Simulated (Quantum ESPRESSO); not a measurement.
# Tuning a hybrid functional on SiC (Moissanite 3C)

Aim: the gap of SiC (Moissanite 3C) for a series of mixing parameters, and the slope.

Calculated with Quantum ESPRESSO 7.5; DFT PBE, scalar-relativistic, plane waves, PseudoDojo norm-conserving pseudopotentials, table sr-pbe-0.4.1-standard, in the first sound run; inputs show where later runs differ.

## Step 1: Starting point

The structure is cubic, space group F-43m (No. 216). Conventional cell: a = 4.358 Å, b = 4.358 Å, c = 4.358 Å, α = 90.00°, β = 90.00°, γ = 90.00°. Nearest to Si lie 4 C at 1.89 Å. C has 4 Si at 1.89 Å nearest. Farther neighbours are not listed.

## Step 2: Ground state

The semilocal ground state, on a finer mesh, as the point of departure.

Input file scf.in:

```
&CONTROL
  calculation = 'scf'
  prefix      = 'x'
  outdir      = './tmp'
  pseudo_dir  = './pseudo'
  tprnfor     = .true.
  tstress     = .true.
/
&SYSTEM
  ibrav       = 0
  nat         = 2
  ntyp        = 2
  ecutwfc     = 82.0
  occupations = 'fixed'
  nbnd        = 6
/
&ELECTRONS
  conv_thr         = 1.0d-12
  mixing_beta      = 0.7
  electron_maxstep = 100
/
ATOMIC_SPECIES
 Si     28.0850  Si.upf
 C      12.0110  C.upf
CELL_PARAMETERS angstrom
     0.000000000    2.179000000    2.179000000
     2.179000000    0.000000000    2.179000000
     2.179000000    2.179000000    0.000000000
ATOMIC_POSITIONS crystal
 Si     0.000000000   0.000000000   0.000000000
 C      0.750000000   0.750000000   0.750000000
K_POINTS automatic
 10 10 10 0 0 0
```

Started as:

```console
OMP_NUM_THREADS=1 mpirun -n 8 pw.x -nk 8 -in scf.in > scf.out
```

Output:

```text
Program PWSCF v.7.5

     This program is part of the open-source Quantum ESPRESSO suite
     for quantum simulation of materials; please cite
         "P. Giannozzi et al., J. Phys.:Condens. Matter 21 395502 (2009);
         "P. Giannozzi et al., J. Phys.:Condens. Matter 29 465901 (2017);
         "P. Giannozzi et al., J. Chem. Phys. 152 154105 (2020);
     in publications or presentations arising from this work. More details at

     Message from routine setup:
     using ibrav=0 with symmetry is DISCOURAGED, use correct ibrav instead

     G-vector sticks info
     --------------------
     sticks:   dense  smooth     PW     G-vecs:    dense   smooth      PW
     Sum         769     769    241                14067    14067    2421

     Using Slab Decomposition

     bravais-lattice index     =            0
     lattice parameter (alat)  =       5.8233  a.u.
     unit-cell volume          =     139.6363 (a.u.)^3
     number of atoms/cell      =            2
     number of atomic types    =            2
     number of electrons       =         8.00
     number of Kohn-Sham states=            6
     kinetic-energy cutoff     =      82.0000  Ry
     charge density cutoff     =     328.0000  Ry
     scf convergence threshold =      1.0E-12
     mixing beta               =       0.7000
     number of iterations used =            8  plain     mixing
     Exchange-correlation= PBE
                           (   1   4   3   4   0   0   0)

     celldm(1)=   5.823326  celldm(2)=   0.000000  celldm(3)=   0.000000
     celldm(4)=   0.000000  celldm(5)=   0.000000  celldm(6)=   0.000000

     crystal axes: (cart. coord. in units of alat)
               a(1) = (   0.000000   0.707107   0.707107 )
               a(2) = (   0.707107   0.000000   0.707107 )
               a(3) = (   0.707107   0.707107   0.000000 )

     reciprocal axes: (cart. coord. in units 2 pi/alat)
               b(1) = ( -0.707107  0.707107  0.707107 )
               b(2) = (  0.707107 -0.707107  0.707107 )
               b(3) = (  0.707107  0.707107 -0.707107 )

     PseudoPot. # 1 for Si read from file:
     ./pseudo/Si.upf
     Pseudo is Norm-conserving + core correction, Zval =  4.0
     Using radial grid of 1510 points,  6 beta functions with:
                l(1) =   0
                l(2) =   0
                l(3) =   1
                l(4) =   1
                l(5) =   2
                l(6) =   2

     PseudoPot. # 2 for C  read from file:
     ./pseudo/C.upf
     Pseudo is Norm-conserving + core correction, Zval =  4.0
     Using radial grid of 1248 points,  4 beta functions with:
                l(1) =   0
                l(2) =   0
                l(3) =   1
                l(4) =   1

     atomic species   valence    mass     pseudopotential
     Si                4.00    28.08500     Si( 1.00)
     C                 4.00    12.01100     C ( 1.00)

     24 Sym. Ops. (no inversion) found

   Cartesian axes

     site n.     atom                  positions (alat units)
         1        Si     tau(   1) = (   0.0000000   0.0000000   0.0000000  )
         2        C      tau(   2) = (   1.0606602   1.0606602   1.0606602  )

     number of k points=    47
                       cart. coord. in units 2pi/alat
        k(    1) = (   0.0000000   0.0000000   0.0000000), wk =   0.0020000
        k(    2) = (   0.0707107   0.0707107  -0.0707107), wk =   0.0160000
        k(    3) = (   0.1414214   0.1414214  -0.1414214), wk =   0.0160000
        k(    4) = (   0.2121320   0.2121320  -0.2121320), wk =   0.0160000
        k(    5) = (   0.2828427   0.2828427  -0.2828427), wk =   0.0160000
        k(    6) = (  -0.3535534  -0.3535534   0.3535534), wk =   0.0080000
        k(    7) = (   0.1414214  -0.0000000   0.0000000), wk =   0.0120000
        k(    8) = (   0.2121320   0.0707107  -0.0707107), wk =   0.0480000
        k(    9) = (   0.2828427   0.1414214  -0.1414214), wk =   0.0480000
        k(   10) = (   0.3535534   0.2121320  -0.2121320), wk =   0.0480000
        k(   11) = (  -0.2828427  -0.4242641   0.4242641), wk =   0.0480000
        k(   12) = (  -0.2121320  -0.3535534   0.3535534), wk =   0.0480000
        k(   13) = (  -0.1414214  -0.2828427   0.2828427), wk =   0.0480000
        k(   14) = (  -0.0707107  -0.2121320   0.2121320), wk =   0.0480000
        k(   15) = (   0.0000000  -0.1414214   0.1414214), wk =   0.0240000
        k(   16) = (   0.2828427  -0.0000000   0.0000000), wk =   0.0120000
[...]
k(   40) = (   0.0000000  -0.2828427   0.4242641), wk =   0.0480000
        k(   41) = (  -0.1414214  -0.5656854   0.7071068), wk =   0.0480000
        k(   42) = (  -0.0707107  -0.4949747   0.6363961), wk =   0.0960000
        k(   43) = (  -0.0000000  -0.4242641   0.5656854), wk =   0.0480000
        k(   44) = (  -0.7071068   0.1414214   0.0000000), wk =   0.0240000
        k(   45) = (  -0.1414214  -0.4242641   0.7071068), wk =   0.0480000
        k(   46) = (  -0.0707107  -0.3535534   0.6363961), wk =   0.0480000
        k(   47) = (  -0.7071068   0.2828427   0.0000000), wk =   0.0240000

     Dense  grid:    14067 G-vectors     FFT dimensions: (  36,  36,  36)

     Initial potential from superposition of free atoms

     starting charge       7.9993, renormalised to       8.0000
     Starting wfcs are    8 randomized atomic wfcs

     per-process dynamical memory:    14.3 Mb

     Self-consistent Calculation

     iteration #  1     ecut=    82.00 Ry     beta= 0.70
     Davidson diagonalization with overlap
     ethr =  1.00E-02,  avg # of iterations =  3.7

     total energy              =     -20.38419355 Ry
     estimated scf accuracy    <       0.43333383 Ry

     iteration #  2     ecut=    82.00 Ry     beta= 0.70
     Davidson diagonalization with overlap
     ethr =  5.42E-03,  avg # of iterations =  2.0

     total energy              =     -20.51838013 Ry
     estimated scf accuracy    <       0.14696823 Ry

     iteration #  3     ecut=    82.00 Ry     beta= 0.70
     Davidson diagonalization with overlap
     ethr =  1.84E-03,  avg # of iterations =  1.7

     total energy              =     -20.53770786 Ry
     estimated scf accuracy    <       0.00316444 Ry

     iteration #  4     ecut=    82.00 Ry     beta= 0.70
     Davidson diagonalization with overlap
     ethr =  3.96E-05,  avg # of iterations =  5.4

     total energy              =     -20.53960137 Ry
     estimated scf accuracy    <       0.00289019 Ry

     iteration #  5     ecut=    82.00 Ry     beta= 0.70
     Davidson diagonalization with overlap
     ethr =  3.61E-05,  avg # of iterations =  1.9

     total energy              =     -20.54003170 Ry
[...]
Davidson diagonalization with overlap
     ethr =  1.97E-12,  avg # of iterations =  1.0

     total energy              =     -20.54007855 Ry
     estimated scf accuracy    <          3.4E-10 Ry

     iteration # 18     ecut=    82.00 Ry     beta= 0.70
     Davidson diagonalization with overlap
     ethr =  1.97E-12,  avg # of iterations =  1.0

     total energy              =     -20.54007855 Ry
     estimated scf accuracy    <          1.6E-10 Ry

     iteration # 19     ecut=    82.00 Ry     beta= 0.70
     Davidson diagonalization with overlap
     ethr =  1.97E-12,  avg # of iterations =  2.0

     total energy              =     -20.54007855 Ry
     estimated scf accuracy    <          2.6E-11 Ry

     iteration # 20     ecut=    82.00 Ry     beta= 0.70
     Davidson diagonalization with overlap
     ethr =  3.23E-13,  avg # of iterations =  1.9

     total energy              =     -20.54007855 Ry
     estimated scf accuracy    <          6.6E-11 Ry

     iteration # 21     ecut=    82.00 Ry     beta= 0.70
     Davidson diagonalization with overlap
     ethr =  3.23E-13,  avg # of iterations =  2.0

     total energy              =     -20.54007855 Ry
     estimated scf accuracy    <          1.9E-12 Ry

     iteration # 22     ecut=    82.00 Ry     beta= 0.70
     Davidson diagonalization with overlap
     ethr =  1.00E-13,  avg # of iterations =  1.9

     total energy              =     -20.54007855 Ry
     estimated scf accuracy    <          1.6E-11 Ry

     iteration # 23     ecut=    82.00 Ry     beta= 0.70
     Davidson diagonalization with overlap
     ethr =  1.00E-13,  avg # of iterations =  2.0

     total energy              =     -20.54007855 Ry
     estimated scf accuracy    <          1.9E-12 Ry

     iteration # 24     ecut=    82.00 Ry     beta= 0.70
     Davidson diagonalization with overlap
     ethr =  1.00E-13,  avg # of iterations =  1.0

     End of self-consistent calculation

          k = 0.0000 0.0000 0.0000 (  1807 PWs)   bands (ev):

    -5.9139   9.4945   9.4945   9.4945  15.7191  16.8071

          k = 0.0707 0.0707-0.0707 (  1771 PWs)   bands (ev):

    -5.7187   8.4847   9.3606   9.3606  15.9846  17.0495

          k = 0.1414 0.1414-0.1414 (  1760 PWs)   bands (ev):

    -5.1415   6.3634   9.0532   9.0532  15.6980  17.4075

          k = 0.2121 0.2121-0.2121 (  1757 PWs)   bands (ev):

    -4.2180   4.0497   8.7364   8.7364  15.2885  17.2723

          k = 0.2828 0.2828-0.2828 (  1754 PWs)   bands (ev):

    -3.0756   1.9950   8.5170   8.5170  15.0174  16.8975

          k =-0.3536-0.3536 0.3536 (  1772 PWs)   bands (ev):

    -2.3481   0.9528   8.4401   8.4401  14.9262  16.7305

          k = 0.1414-0.0000 0.0000 (  1780 PWs)   bands (ev):

    -5.6535   8.7384   9.0211   9.0211  15.9784  16.5207

          k = 0.2121 0.0707-0.0707 (  1761 PWs)   bands (ev):

    -5.2033   7.0838   8.5908   8.8703  15.6327  16.8931

          k = 0.2828 0.1414-0.1414 (  1761 PWs)   bands (ev):

    -4.3924   4.8797   8.2513   8.4994  15.3425  17.1111

          k = 0.3536 0.2121-0.2121 (  1758 PWs)   bands (ev):

    -3.3026   2.7466   8.0536   8.0959  15.1003  16.7307

          k =-0.2828-0.4243 0.4243 (  1745 PWs)   bands (ev):

    -2.3046   1.2461   7.6928   8.1503  15.0815  16.4725

          k =-0.2121-0.3536 0.3536 (  1748 PWs)   bands (ev):

    -2.5701   1.6151   7.5066   8.3939  15.3132  16.5234

          k =-0.1414-0.2828 0.2828 (  1756 PWs)   bands (ev):

    -3.6877   3.4276   7.5468   8.7667  15.6862  16.9233

          k =-0.0707-0.2121 0.2121 (  1758 PWs)   bands (ev):

    -4.7009   5.6099   7.8452   9.1615  16.1157  17.2653

          k = 0.0000-0.1414 0.1414 (  1761 PWs)   bands (ev):

    -5.3959   7.5413   8.4966   9.4132  16.3985  16.7470

          k = 0.2828-0.0000 0.0000 (  1748 PWs)   bands (ev):

    -4.8830   7.1016   8.0468   8.0468  14.4657  16.5773

          k = 0.3536 0.0707-0.0707 (  1753 PWs)   bands (ev):

[...]
k = 0.4243 0.1414-0.1414 (  1746 PWs)   bands (ev):

[...]
k =-0.2121-0.4950 0.4950 (  1756 PWs)   bands (ev):

[...]
k =-0.1414-0.4243 0.4243 (  1740 PWs)   bands (ev):

[...]
k =-0.0707-0.3536 0.3536 (  1754 PWs)   bands (ev):

[...]
k = 0.0000-0.2828 0.2828 (  1744 PWs)   bands (ev):

[...]
k = 0.4243 0.0000-0.0000 (  1736 PWs)   bands (ev):

[...]
k = 0.4950 0.0707-0.0707 (  1739 PWs)   bands (ev):

[...]
k =-0.1414-0.5657 0.5657 (  1746 PWs)   bands (ev):

[...]
k =-0.0707-0.4950 0.4950 (  1742 PWs)   bands (ev):

[...]
k =-0.0000-0.4243 0.4243 (  1758 PWs)   bands (ev):

[...]
k = 0.5657-0.0000 0.0000 (  1736 PWs)   bands (ev):

[...]
k =-0.0707-0.6364 0.6364 (  1742 PWs)   bands (ev):

[...]
k = 0.0000-0.5657 0.5657 (  1748 PWs)   bands (ev):

[...]
k =-0.7071 0.0000 0.0000 (  1724 PWs)   bands (ev):

[...]
k = 0.2828 0.1414 0.0000 (  1758 PWs)   bands (ev):

[...]
k = 0.3536 0.2121-0.0707 (  1754 PWs)   bands (ev):

[...]
k =-0.2828-0.4243 0.5657 (  1756 PWs)   bands (ev):

[...]
k =-0.2121-0.3536 0.4950 (  1758 PWs)   bands (ev):

[...]
k = 0.4243 0.1414-0.0000 (  1743 PWs)   bands (ev):

[...]
k =-0.2121-0.4950 0.6364 (  1742 PWs)   bands (ev):

[...]
k =-0.1414-0.4243 0.5657 (  1753 PWs)   bands (ev):

[...]
k =-0.0707-0.3536 0.4950 (  1757 PWs)   bands (ev):

[...]
k = 0.0000-0.2828 0.4243 (  1754 PWs)   bands (ev):

[...]
k =-0.1414-0.5657 0.7071 (  1738 PWs)   bands (ev):

[...]
k =-0.0707-0.4950 0.6364 (  1738 PWs)   bands (ev):

[...]
k =-0.0000-0.4243 0.5657 (  1747 PWs)   bands (ev):

    -1.0037   2.4097   3.9151   6.4825  13.7701  18.1526

          k =-0.7071 0.1414 0.0000 (  1742 PWs)   bands (ev):

    -0.8225   1.8957   5.6784   5.6898  12.0281  14.9562

          k =-0.1414-0.4243 0.7071 (  1751 PWs)   bands (ev):

    -1.4471   2.7457   4.6492   6.0280  14.4176  17.7703

          k =-0.0707-0.3536 0.6364 (  1752 PWs)   bands (ev):

    -0.9256   2.3982   4.3268   5.6419  14.6509  17.9828

          k =-0.7071 0.2828 0.0000 (  1750 PWs)   bands (ev):

    -0.6905   2.3556   4.6958   4.9174  14.1847  17.5611

     highest occupied, lowest unoccupied level (ev):     9.4945   10.8572

!    total energy              =     -20.54007855 Ry
     estimated scf accuracy    <          4.6E-13 Ry

     The total energy is the sum of the following terms:
     one-electron contribution =       5.61532812 Ry
     hartree contribution      =       2.33376864 Ry
     xc contribution           =      -7.55795355 Ry
     ewald contribution        =     -20.93122177 Ry

     convergence has been achieved in  24 iterations

     Forces acting on atoms (cartesian axes, Ry/au):

     atom    1 type  1   force =    -0.00000000   -0.00000000    0.00000000
     atom    2 type  2   force =     0.00000000    0.00000000   -0.00000000

     Total force =     0.000000     Total SCF correction =     0.000000

     Computing stress (Cartesian axis) and pressure

          total   stress  (Ry/bohr**3)                   (kbar)     P=       32.15
   0.00021855  -0.00000000  -0.00000000           32.15       -0.00       -0.00
  -0.00000000   0.00021855   0.00000000           -0.00       32.15        0.00
  -0.00000000   0.00000000   0.00021855           -0.00        0.00       32.15

     Writing all to output data dir ./tmp/x.save/ :
     XML data file, charge density, pseudopotentials, collected wavefunctions

   JOB DONE.
```

Wall time 3.9 s (8 MPI ranks of AMD EPYC 7B13 (Zen 3), shared host); peak memory 0.08 GiB.

This step gave:

| Quantity | Value |
| --- | --- |
| free energy | -279.4620 eV |
| energy per atom | -139.7310 eV |
| volume per atom | 10.35 Å³ |
| pressure | 3.215 GPa |
| gap on the ground-state mesh | 1.363 eV |

At this level the gap is 1.36 eV on the k-mesh of the self-consistent run, which can miss the band edges.

(Part 1 of 3 ends here.)

[Launcher and loader lines and one remark on files are left out of these logs.]

[Logs are printed without paths, hosts, clocks, repeated set-up lines and the standing remarks that a program may print on its own settings, such as how far it seeks lower states.]

[Hosts, paths, dates, database ids (printed as entryN), source tags and the programs' standing remarks are cut or masked in the printed files.]
